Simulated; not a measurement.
# NbS2Br2 (layers cut from the bulk crystal): band gap by G0W0 on PBEsol, part 2 of 3

Wanted: the gap of NbS2Br2 (layers cut from the bulk crystal) with a many-body correction, and the time that it takes.

PBEsol, then G0W0 on it, plane waves, PAW. Known limits of the many-body steps: finite bands, screening cutoff and k mesh; no spin-orbit coupling in G0W0; screening cutoff under 40 eV in some runs.

So far. Step 2 (Relaxing the structure): The program's warnings for this run: xc potential rough in thin density.

### 3. The PBEsol band structure

Levels along a band path and on the mesh show where this functional puts the band edges.

This step: DFT, PBEsol, plane waves, PAW.

The cell differs from the one that the last finished run ended in (c 35.300 → 31.300 Å).

input.yaml reads:

```yaml
crystal:
  lattice:
    - [6.4419840823, 0.0276208804, 0.0]
    - [-3.2394541208, 5.5619799181, 0.0]
    - [0.0, 0.0, 31.3]
  atoms:
    - { symbol: S, position: [0.0861998227, 0.9480282165, 0.4354564145] }
    - { symbol: Br, position: [0.4929014126, 0.8049066998, 0.4507715861] }
    - { symbol: Br, position: [0.6794988913, 0.3982061507, 0.4507718305] }
    - { symbol: S, position: [0.0862014239, 0.2016782391, 0.4732331204] }
    - { symbol: Nb, position: [0.3400229658, 0.043766406, 0.4999999836] }
    - { symbol: Nb, position: [0.8323774702, 0.789944918, 0.5000000164] }
    - { symbol: S, position: [0.0861990121, 0.6320330849, 0.5267668796] }
    - { symbol: Br, position: [0.4929015447, 0.4355051733, 0.5492281695] }
    - { symbol: Br, position: [0.6794990234, 0.0288046242, 0.5492284139] }
    - { symbol: S, position: [0.0862006133, 0.8856831075, 0.5645435855] }
  periodic: [true, true, false]
kpoints:
  mp_grid: { grid: [3, 3, 1] }
  band_path:
    path:
      - [0, 0, 0]
      - [0.5, 0, 0]
      - [0.3333333333333, 0.3333333333333, 0]
      - [0, 0, 0]
    npoints: 10
hamiltonian:
  xc: pbesol
scf:
  occupations: { method: fermi_dirac, width: 0.02 }
  n_extra_bands: 7
output:
  eigenvalues: true
  forces: true
  stress: true
  write_density: true
  write_potential: true
  elf: true
  volumetric_format: npy
```

The run is started by

```
dft run input.yaml --threads 4 --pin off --max-ram 17510MiB --backend cpu --events-out ev --progress --plain --runs-dir out
```

Numbers of over 12 decimals in the logs are rounded to 6 here.

Output:

```text
Warning: the atoms were moved onto the symmetric positions of the space group found under crystal.symmetry.tolerance 1.0e-5 (fractional; no operation is sought that the atoms, as they stand in a round, miss by more than twice it, and no atom is moved by as much as it), and the run uses the moved positions. Before a round's move an operation carried an atom to 1.35e-5 Å from where it should land, the largest such dist [...]
[...]
Crystal: 10 atoms, lattice volume = 1124.285 Å³
Basis set: ecut = 420 eV, 22045 PW (Γ), exchange–correlation on 90×90×432 points (8 copies of the dense FFT grid, shifted against one another)
Bands: 46, of which v1, the nominal top of the filled ones, is band 39 counted from 1 (38 counted from 0)
Symmetry: 4 space group operations
[...]
k-points: 4 of 9
[...]
SCF iter   1: F=—  HF=-23485.402833 eV  |F-HF|=—  |Δ(HF+E_count)|=         —  Δρ=2.59e-3  dr2=5.83e-2  ethr=1.77e-3  ⟨swp⟩=11.8  Hψ=1168  notcnv=0
[...]
SCF iter   8: F=-23485.405620 eV  HF=-23485.405620 eV  |F-HF|=9.68e-8  |Δ(HF+E_count)|=   1.61e-7  Δρ=2.27e-6  dr2=6.59e-8  ethr=1.28e-10  ⟨swp⟩=21.0  Hψ=2229  notcnv=0
SCF 1 converged in 8 iterations: F = -23485.405620 eV  dr2 = 6.59e-8
[...]
NSCF: frozen V_eff on 31 k-points
[...]
SCF converged after 8 iterations
Free energy (F): -23485.405620 eV
[...]
Internal energy: -23485.405620 eV  (E = F + TS)
E sigma→0 (E₀):  -23485.405620 eV
Fermi energy:    -4.706146 eV
[...]
--- Forces (eV/Å), atoms counted from 1 ---
  atom   1  S      0.00196091    -0.00336678    -0.05007977
  atom   2  Br     0.00184224     0.00337460    -0.04342634
  atom   3  Br    -0.00384419     0.00006266    -0.04342634
  atom   4  S      0.00528868    -0.00908042    -0.02335772
  atom   5  Nb    -0.00403669    -0.00235108     0.00000000
  atom   6  Nb     0.00403669     0.00235108    -0.00000000
  atom   7  S     -0.00528868     0.00908042     0.02335772
  atom   8  Br     0.00384419    -0.00006266     0.04342634
  atom   9  Br    -0.00184224    -0.00337460     0.04342634
  atom  10  S     -0.00196091     0.00336678     0.05007977
  max |Σ_I F_I| component: 6.94e-18 eV/Å
--- 2D stress c σ (N/m, compression-positive) ---
        0.902139      -0.017968       0.000000
       -0.017968       0.922524       0.000000
        0.000000       0.000000       0.000000
  P = ½ c Tr σ = 0.9123 N/m
--- Band table (eV) ---
  k-point 0: bands = [... 35 lower, -6.8044, -6.5042, -6.4997, -5.6272, -3.7100, -3.1155, -3.0143, -2.6471, ... 3 higher]
  k-point 1: bands = [... 35 lower, -7.1180, -6.5407, -6.3390, -5.5661, -3.5985, -3.3160, -3.1982, -2.9051, ... 3 higher]
  k-point 2: bands = [... 35 lower, -6.6800, -6.6236, -6.4671, -5.5388, -3.8836, -3.2369, -3.1183, -2.8859, ... 3 higher]
  k-point 3: bands = [... 35 lower, -6.8842, -6.7801, -6.3154, -5.5779, -3.4458, -3.4062, -3.2841, -2.9677, ... 3 higher]
```

Wall time 17 s (4 threads of Arm Neoverse V2, shared host); peak memory 1.9 GiB; 64 s of CPU time.

The column dr2 measures how far the density is from self-consistency, as an energy; F and HF (Harris–Foulkes) agree once it is small.

This step gave:

- filled bands: 39
- gap: 1.555 eV
- valence top at: k = (0.300, 0.000, 0.000)
- conduction bottom at: M
- least direct gap: 1.590 eV
- cell height: 31.30 Å
- thickness between outer atoms: 4.040 Å
- ionisation potential (top face): 5.534 eV
- electron affinity (top face): 3.979 eV

Over mesh and path the gap is 1.555 eV, from k = (0.300, 0.000, 0.000) to k = (0.500, 0.000, 0.000). The least direct gap found is 1.590 eV, at k = (0.500, 0.000, 0.000). On the 3×3×1 mesh alone the same run gives 1.655 eV, so that mesh misses an edge of PBEsol: 1.655 − 1.555 = +0.100 eV. The program's warnings for this run: structure snapped to symmetry; xc potential rough in thin density.

The electronic bands at the labelled points (eV, zero at the top of the highest nominally filled band):

```
  point  band 36  band 37  band 38  band 39  band 40  band 41  band 42  band 43
      Γ    -1.27    -0.97    -0.97    -0.09     1.82     2.42     2.52     2.89
halfway    -1.23    -1.06    -0.88     0.00     1.74     2.31     2.34     2.76
      M    -1.16    -1.08    -1.06    -0.03     1.55     2.30     2.54     2.66
halfway    -1.48    -1.12    -0.92    -0.03     1.71     2.16     2.45     2.64
      K    -1.35    -1.25    -0.78    -0.04     2.09     2.13     2.25     2.57
halfway    -1.35    -0.99    -0.91    -0.02     1.77     2.24     2.40     2.57
      Γ    -1.27    -0.97    -0.97    -0.09     1.82     2.42     2.52     2.89
```

Electrostatic potential energy in the ca plane at fractional y = 0.029, with atoms of Nb and Br within 0.2 Å of it. With pseudopotentials it is smooth inside the atoms' cores, unlike the true potential.

Values in eV, 9 rows by 16 columns, each cell a mean:
```
  0   0   0   0   0  -1  -4  -8  -8  -4  -2  -1   0   0   0   0
  0   0   0   0   0   0  -1  -2  -4 -13 -18  -2   0   0   0   0
  0   0   0   0   0   0  -1  -2  -2 -34 -45  -4   0   0   0   0
  0   0   0   0   0   0  -2  -3  -4 -26 -36  -3   0   0   0   0
  0   0   0   0   0   0  -2  -7 -22 -11  -5  -1   0   0   0   0
  0   0   0   0   0   0  -2 -18 -48 -26  -3  -1   0   0   0   0
  0   0   0   0   0  -2 -12 -17 -46 -23  -8  -3   0   0   0   0
  0   0   0   0   0  -7 -41 -17 -14  -8 -18  -6  -1   0   0   0
  0   0   0   0   0  -5 -28 -15  -8  -4  -7  -3   0   0   0   0
```
Columns run along c (16.0 Å, from fractional 0.23 to 0.74 of the cell; values clipped at the 3rd and 97th percentile), rows up along a (6.4 Å). Atoms in or near the plane, at fractional coordinates: Nb at (0.50, 0.34), Br at (0.55, 0.68).

Valence density in the ca plane at fractional y = 0.029, with atoms of Nb and Br within 0.2 Å of it. It is the smooth field of the valence electrons, not physical close to the nuclei.

Ten steps, logarithmic in the rise over the least value, from '0' (0.0 e/Å³) to '9' (4.9 e/Å³), each cell a mean:
```
00000000001234455554322222100000000000000000
00000000000112334443333322100000000000000000
00000000000001223333345543210000000000000000
00000000000011122223456665310000000000000000
00000000000012222223466566420000000000000000
00000000000122333223566466521000000000000000
00000000000123333223466666420000000000000000
00000000000122333333456654310000000000000000
00000000000012233456544432100000000000000000
00000000000011234789853221100000000000000000
00000000000112235899974322100000000000000000
00000000001233445899974433210000000000000000
00000000002355555799864554421000000000000000
00000000013566665566544565431000000000000000
00000000013566665444434555431000000000000000
00000000013566665544333444321000000000000000
00000000012455665554323333210000000000000000
```
Columns run along c (16.0 Å, from fractional 0.28 to 0.79 of the cell), rows up along a (6.4 Å). Atoms in or near the plane, at fractional coordinates: Nb at (0.50, 0.34), Br at (0.55, 0.68).

### 4. G0W0 on the 3×3×1 mesh

G0W0 replaces the xc potential by a self-energy built once from the orbitals of the start. Levels are corrected in the window of bands that the input names, at points of the mesh.

This step: G0W0 on PBEsol, plane waves, PAW.

input.yaml, the sections that differ from step 3:

```yaml
kpoints:
  mp_grid: { grid: [3, 3, 1] }
scf:
  occupations: { method: fixed }
  convergence: { dr2_threshold: 1.0e-10 }
gw:
  n_empty_bands: 902
  ecut_chi: 50.0
  qp_bands: [v3, c3]
  qp_kpoints: band_edges
  screening: { model: contour_deformation }
# crystal, hamiltonian: as in step 3
# output: removed
```

Output:

```text
[...]
Crystal: 10 atoms, lattice volume = 1124.285 Å³
Basis set: ecut = 420 eV, 22045 PW (Γ)
Bands: 49, of which v1, the nominal top of the filled ones, is band 39 counted from 1 (38 counted from 0)
Symmetry: 4 space group operations
[...]
k-points: 4 of 9
[...]
SCF iter   1: F=—  HF=-23485.402942 eV  |F-HF|=—  |Δ(HF+E_count)|=         —  Δρ=2.59e-3  dr2=5.91e-2  ethr=1.77e-3  ⟨swp⟩=6.8  Hψ=1054  notcnv=0  defer=29
[...]
SCF iter  11: F=-23485.405979 eV  HF=-23485.405979 eV  |F-HF|=6.55e-11  |Δ(HF+E_count)|=  3.13e-10  Δρ=4.05e-8  dr2=2.24e-11  ethr=1.00e-12  ⟨swp⟩=17.5  Hψ=888  notcnv=0
SCF 1 converged in 11 iterations: F = -23485.405979 eV  dr2 = 2.24e-11
[...]
G₀W₀ screening: q 1/4
[... further progress lines ...]
[...]
SCF converged after 11 iterations
Free energy (F): -23485.405979 eV
[...]
Internal energy: -23485.405979 eV  (E = F + TS)
E sigma→0 (E₀):  -23485.405979 eV
Fermi energy:    -5.538487 eV
[...]
--- Band table (eV) ---
  k-point 0: bands = [... 35 lower, -6.8041, -6.5039, -6.4994, -5.6269, -3.7097, -3.1152, -3.0139, -2.6468, ... 6 higher]
  k-point 1: bands = [... 35 lower, -7.1176, -6.5404, -6.3387, -5.5658, -3.5982, -3.3156, -3.1978, -2.9047, ... 6 higher]
  k-point 2: bands = [... 35 lower, -6.6796, -6.6233, -6.4668, -5.5385, -3.8833, -3.2366, -3.1179, -2.8855, ... 6 higher]
  k-point 3: bands = [... 35 lower, -6.8839, -6.7798, -6.3151, -5.5775, -3.4455, -3.4058, -3.2838, -2.9674, ... 6 higher]
--- G₀W₀: contour deformation, 6 samples at zero and on the imaginary axis and 1 off it, 9 q-points, 902 empty bands' worth ---
  eigenvalues of the whole cell's RPA ε∞ on this k-mesh (on a slab, of 1 + 4πα/V) = 1.1575, 2.1006, 2.1898; static W/v taken at q = 0 is 0.626863
  gw.qp_kpoints: band_edges: 4 of 4 stored k-points solved, in 1 pass; an edge of the gap read off the rows below is read off those points alone
    ik  band        ε_KS         Σx   Σc(E_QP)       V_xc       Z   E_QP_lin       E_QP  E_QP is
     0    37     -6.5039   -19.9082     2.5478   -16.6657  0.7576    -7.2118    -7.1985  root
     0    38     -6.4994   -18.3284     1.7352   -16.1686  0.7502    -6.9283    -6.9240  root
     0    39     -5.6269   -18.9215     1.1886   -17.5323  0.7508    -5.8283    -5.8275  root
     0    40     -3.7097   -10.2894    -3.5805   -15.0767  0.7559    -2.4584    -2.5029  root
     0    41     -3.1152   -13.0533    -4.2304   -18.5977  0.7452    -1.7390    -1.8012  root
     0    42     -3.0139   -11.6460    -4.0217   -16.9268  0.7467    -1.6978    -1.7549  root
     1    37     -6.5404   -19.1605     2.1856   -16.4043  0.7535    -7.1197    -7.1111  root
     1    38     -6.3387   -18.5949     1.8122   -16.3505  0.7513    -6.7754    -6.7709  root
     1    39     -5.5658   -18.8499     1.2367   -17.3845  0.7528    -5.7956    -5.7946  root
     1    40     -3.5982   -10.8527    -3.8886   -15.9879  0.7563    -2.3011    -2.3517  root
     1    41     -3.3156   -11.6506    -3.9201   -16.8291  0.7522    -2.0040    -2.0572  root
     1    42     -3.1978   -12.2339    -4.1936   -17.7137  0.7495    -1.8548    -1.9117  root
     2    37     -6.6233   -18.7435     2.3057   -15.8286  0.7493    -7.2431    -7.2324  root
     2    38     -6.4668   -19.4461     2.1265   -16.7709  0.7561    -7.0227    -7.0155  root
     2    39     -5.5385   -18.5846     1.1491   -17.2109  0.7529    -5.7641    -5.7631  root
     2    40     -3.8833   -10.9974    -3.8241   -16.0565  0.7576    -2.6034    -2.6483  root
     2    41     -3.2366   -12.2191    -4.1891   -17.7114  0.7502    -1.8737    -1.9333  root
     2    42     -3.1179   -11.8757    -4.0033   -17.1461  0.7478    -1.7922    -1.8507  root
     3    37     -6.7798   -19.4489     2.5885   -16.1559  0.7489    -7.4981    -7.4842  root
     3    38     -6.3151   -18.5619     2.0036   -16.0374  0.7540    -6.8426    -6.8360  root
     3    39     -5.5775   -18.6078     1.1520   -17.2487  0.7514    -5.7856    -5.7847  root
     3    40     -3.4455   -11.4019    -4.0154   -16.6761  0.7518    -2.1330    -2.1867  root
     3    41     -3.4058   -12.5138    -4.2323   -18.0607  0.7523    -2.0366    -2.0912  root
     3    42     -3.2838   -11.0055    -3.9134   -16.1525  0.7540    -1.9987    -2.0501  root
```

Run time: 9.8 min. Hardware: 4 threads; peak memory 14 GiB; 39 min of CPU time.

This step gave:

- bands summed: 941
- plane waves in the screening matrix: 937
- q-points in the mesh: 9
- G0W0 gap over the corrected points: 3.115 eV
- k of the valence top: 0.3333, 0, 0
- k of the conduction bottom: 0.3333, 0, 0
- starting gap on the mesh: 1.655 eV
- Z at the valence top: 0.7529
- Z at the conduction bottom: 0.7576
- least direct G0W0 gap over the corrected points: 3.115 eV

Over all 4 irreducible mesh points the G0W0 gap is 3.115 eV, direct, at k = (0.333, 0.000, 0.000). The PBEsol gap of this run on the mesh is 1.655 eV. The two states that bound the G0W0 gap lie that far apart at the start, so the correction of the gap is 3.115 − 1.655 = +1.460 eV. The program's warnings for this run: structure snapped to symmetry.

Labels follow the order of the start: v1 is the top filled band, c1 the lowest empty one; levels that stay degenerate share a row, the window can cut a multiplet, doubted levels are not marked in this list, bands outside the window were not corrected, and the list may be a part of the corrected levels. Levels before and after the correction, in eV, zero at the valence-band top of each column:

```csv
,conduction bottom,valence top
Kohn-Sham,1.66,0.00
G0W0,3.11,0.00
```

|  | level | occupation | energy (eV) |
| --- | --- | --- | --- |
| Kohn-Sham | (0.333 0 0) v3 | 2 | -1.085 |
| Kohn-Sham | (0.333 0 0) v2 | 2 | -0.928 |
| Kohn-Sham | (0.333 0 0) v1 | 2 | 0.000 |
| Kohn-Sham | (0.333 0 0) c1 | 0 | 1.655 |
| Kohn-Sham | (0.333 0 0) c2 | 0 | 2.302 |
| Kohn-Sham | (0.333 0 0) c3 | 0 | 2.421 |
| G0W0 | (0.333 0 0) v3 | 2 | -1.469 |
| G0W0 | (0.333 0 0) v2 | 2 | -1.252 |
| G0W0 | (0.333 0 0) v1 | 2 | 0.000 |
| G0W0 | (0.333 0 0) c1 | 0 | 3.115 |
| G0W0 | (0.333 0 0) c2 | 0 | 3.830 |
| G0W0 | (0.333 0 0) c3 | 0 | 3.912 |

The parts of the quasiparticle energy for the two states that bound the G0W0 gap, in eV on the run's own scale (QP = start + Σx + Σc − Vxc, with Σc at the quasiparticle energy):

```
             edge                      k  band   start       Σx      Σc      Vxc      Z      QP
      valence top  (0.333, 0.000, 0.000)    39  −5.538  −18.585   1.149  −17.211  0.753  −5.763
conduction bottom  (0.333, 0.000, 0.000)    40  −3.883  −10.997  −3.824  −16.056  0.758  −2.648
```

(Part 2 of 3 ends here.)

[Paths, hosts, dates, memory and timing lines, banners, echoed tables and standing remarks are left out of the program output.]

[Logs are printed without paths, hosts, clocks, repeated set-up lines and the standing remarks that a program may print on its own settings, such as how far it seeks lower states.]

[Runs of the session that timed out or met a known fault of the program may be left out.]

[Cells called generated may have been cut or substituted from an entry of the Crystallography Open Database or the Materials Project.]

[Hosts, paths, dates, database ids (printed as entryN), source tags and the programs' standing remarks are cut or masked in the printed files.]
